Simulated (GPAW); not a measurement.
# CuI (Marshite): what the settings do to the optical spectrum, part 2 of 2

How far do the settings move the optical read-outs of CuI (Marshite)? The cell comes from an older database entry, whose edges can differ from later determinations, mostly by under a per cent.

GPAW 26.7.0; DFT, PBE, plane-wave PAW (GPAW data sets), scalar-relativistic, RPA, optical limit.

So far. Step 6 (Scissors of 1.2 eV): ε∞ goes from 6.09 to 5.04, at about the same cost with the bands' step included (this step alone took 49 s, against 45 s).

The database entry behind the starting cell differs from later determinations by our own check (about 0.15 % long (mineral sample)), so it need not match the best structure at ambient conditions.

## 7. Scissors of 1.6 eV (continued)

The runs together. Im ε against photon energy; read off at these points:

```csv
photon energy (eV),base run,scissors of 1.6 eV
0.000,0,0
0.250,0.0342,0.00774
0.500,0.0787,0.0158
0.750,0.163,0.0244
1.000,0.472,0.0341
1.250,0.636,0.0455
1.500,0.678,0.0596
1.750,1.63,0.0786
2.000,1.18,0.107
2.250,1.71,0.161
2.500,2.05,0.324
2.750,3.32,0.812
2.859,3.93,0.649
3.000,3.19,0.569
3.250,4.18,1.35
3.343,4.58,1.66
3.500,3.71,1.19
3.750,3.09,1.44
4.000,5.00,2.00
4.250,6.30,2.48
4.500,6.27,3.79
4.654,6.90,3.11
4.750,6.08,3.54
5.000,3.83,4.44
5.250,3.81,3.02
5.500,3.83,4.02
5.750,4.73,6.04
6.000,5.58,6.24
6.250,6.15,6.88
6.282,6.17,6.82
6.500,5.49,4.44
6.750,6.17,3.67
7.000,6.97,3.83
7.250,7.38,4.37
7.323,7.51,4.65
7.500,5.99,5.40
7.750,3.39,6.00
8.000,2.82,5.90
8.250,2.62,5.64
8.500,3.09,7.29
8.750,2.86,7.04
8.895,2.85,7.58
9.000,2.74,7.25
9.250,2.91,4.19
9.500,3.24,3.01
9.750,3.03,2.61
10.000,2.56,2.96
10.250,2.17,2.95
10.500,2.15,2.87
10.750,1.79,2.83
11.000,1.46,3.12
11.250,1.28,3.33
11.500,1.20,2.82
11.750,1.13,2.28
12.000,1.25,2.23
12.250,1.30,2.04
12.500,1.07,1.58
12.750,1.03,1.36
13.000,1.04,1.31
13.250,0.940,1.12
13.500,0.940,1.25
13.750,0.897,1.33
```

ε∞ goes from 6.09 to 4.80, at about the same cost with the bands' step included (this step alone took 45 s, against 45 s).

The most distinct maxima of the Im ε (base run) lie at 3.34, 4.65 and 7.32 eV, the highest at 7.32 eV. 

## 8. Scissors of 2 eV

File df.py:

```python
from gpaw.response.df import DielectricFunction

df = DielectricFunction('full.gpw', frequencies={'type': 'nonlinear', 'domega0': 0.03, 'omega2': 8},
                        ecut=50,
                        eta=0.15,
                        nbands=51,
                        eshift=2.0,
                        txt='df.txt')
for direction in ['x']:
    df.get_dielectric_function(xc='RPA', direction=direction, filename=f'df_{direction}.csv')
```

The run is started by

```bash
OMP_NUM_THREADS=1 python df.py
```

What it wrote:

```text
Using integrator: PointIntegrator
NonLinearFrequencyDescriptor(from 0.000 to 59.487 eV, 487 points)
Nonperiodic BCs:  [False False False]
Using integrator: PointIntegrator
NonLinearFrequencyDescriptor(from 0.000 to 59.487 eV, 487 points)
Nonperiodic BCs:  [False False False]

Calculating chi0 body with:
    Ground state adapter containing:
    Number of spins: 1
    Number of kpoints: 1000
    Number of irreducible kpoints: 47
    Number of completely occupied states: 9
    Number of partially occupied states: 9

    Linear response parametrization:
    q_c: [0.0, 0.0, 0.0]
[...]
Calculating chi0 optical extensions with:
    Ground state adapter containing:
    Number of spins: 1
    Number of kpoints: 1000
    Number of irreducible kpoints: 47
    Number of completely occupied states: 9
    Number of partially occupied states: 9

    Linear response parametrization:
    Number of frequency points: 487
    Planewave cutoff: 50.0
    Number of bands: 51
    Number of planewaves: 59
    Broadening (eta): 0.15
Integrating chi0 head and wings.

Symmetries of q_c:
    Direct symmetries (Uq -> q): 24
    Indirect symmetries (TUq -> q): 24
In total 48 allowed symmetries.

47 groups of equivalent kpoints. 95.3% reduction.

Integral kind: spectral function wings
```

Run time: 46 s. Hardware: 1 thread of Intel Xeon at 2.50GHz (Skylake/Cascade Lake), shared host; peak memory 0.31 GiB.

Read-outs, printed or worked out from the files:

```
electronic dielectric constant ε∞, mean over x, y and z (by symmetry where fewer were run) : 4.591
main peak of Im epsilon, first axis                                                        : 9.315 eV
```

The Im ε has structure finer than the step of the table below, so its rows give means over 0.5 eV, whole bins alone (the curve runs from 0 to 14.0 eV). Peaks (eV: height): base run 3.34: 4.58, 4.65: 6.90, 7.32: 7.51; scissors of 2 eV 5.37: 4.58, 6.66: 6.91, 9.28: 7.56.

The runs together. Im ε against photon energy; means over each step:

```csv
photon energy (eV),base run,scissors of 2 eV
0.5,0.0848,0.0125
1.0,0.481,0.0265
1.5,0.880,0.0445
2.0,1.35,0.0722
2.5,2.19,0.135
3.0,3.55,0.517
3.5,3.74,0.907
4.0,4.85,1.37
4.5,6.44,2.21
5.0,4.21,3.58
5.5,4.04,3.76
6.0,5.55,4.87
6.5,5.77,6.46
7.0,6.96,4.25
7.5,5.79,4.07
8.0,2.85,5.58
8.5,2.91,5.82
9.0,2.81,7.02
9.5,3.15,5.87
10.0,2.55,2.89
10.5,2.09,2.95
11.0,1.48,2.85
11.5,1.20,3.20
12.0,1.24,2.62
12.5,1.10,2.15
13.0,1.02,1.52
13.5,0.931,1.23
```

ε∞ goes from 6.09 to 4.59, at about the same cost with the bands' step included (this step alone took 46 s, against 45 s).

## 9. Cost and result

Times include the step that made the bands; memory is that of the last step alone.

Times are for 1 thread of Intel Xeon at 2.50GHz (Skylake/Cascade Lake), shared host. The series side by side:

```csv
no.,run,"electronic dielectric constant ε∞, mean over x, y and z (by symmetry where fewer were run)",time,memory (GiB)
1,"dielectric function, RPA",6.090,5 min,0.31
2,scissors of 0.4 eV,5.665,5.1 min,0.31
3,scissors of 0.8 eV,5.325,5 min,0.31
4,scissors of 1.2 eV,5.041,5.1 min,0.31
5,scissors of 1.6 eV,4.800,5 min,0.31
6,scissors of 2 eV,4.591,5 min,0.31
```

## 10. What came out

| Quantity | Value |
| --- | --- |
| electronic dielectric constant ε∞, mean over x, y and z (by symmetry where fewer were run) (RPA) | 6.09 |

**Reading.** ε∞ moves most in “scissors of 2 eV” (-25 %), “scissors of 1.6 eV” (-21 %) and “scissors of 1.2 eV” (-17 %). On the mesh the gap is 1.14 eV and the least direct gap 1.14 eV. Across the runs of step 9 the electronic dielectric constant ε∞, mean over x, y and z (by symmetry where fewer were run) runs from 4.59 (scissors of 2 eV) to 6.09 (dielectric function, RPA). Excitons and phonon-assisted transitions are missing; PBE gaps are as a rule too small, which pulls the onset down and ε∞ up. Spin-orbit coupling is left out although heavy atoms are present. In this version of GPAW the matrix elements of the optical limit are incomplete, which can lower ε − 1 by up to a tenth where first-row anions or d states rule, and shift it by more in d metals. In the base run the sum runs over mesh points 0.18 Å⁻¹ apart with no interpolation, so peaks are partly noise of the mesh; over so small a direct gap single mesh points weigh heavily, so ε∞, n and their changes from run to run can be far off.

[Machine, clock and banner lines and Python warnings are left out of the logs.]

[Logs are printed without paths, hosts, clocks, repeated set-up lines and the standing remarks that a program may print on its own settings, such as how far it seeks lower states.]

[Hosts, paths, dates, database ids (printed as entryN), source tags and the programs' standing remarks are cut or masked in the printed files.]
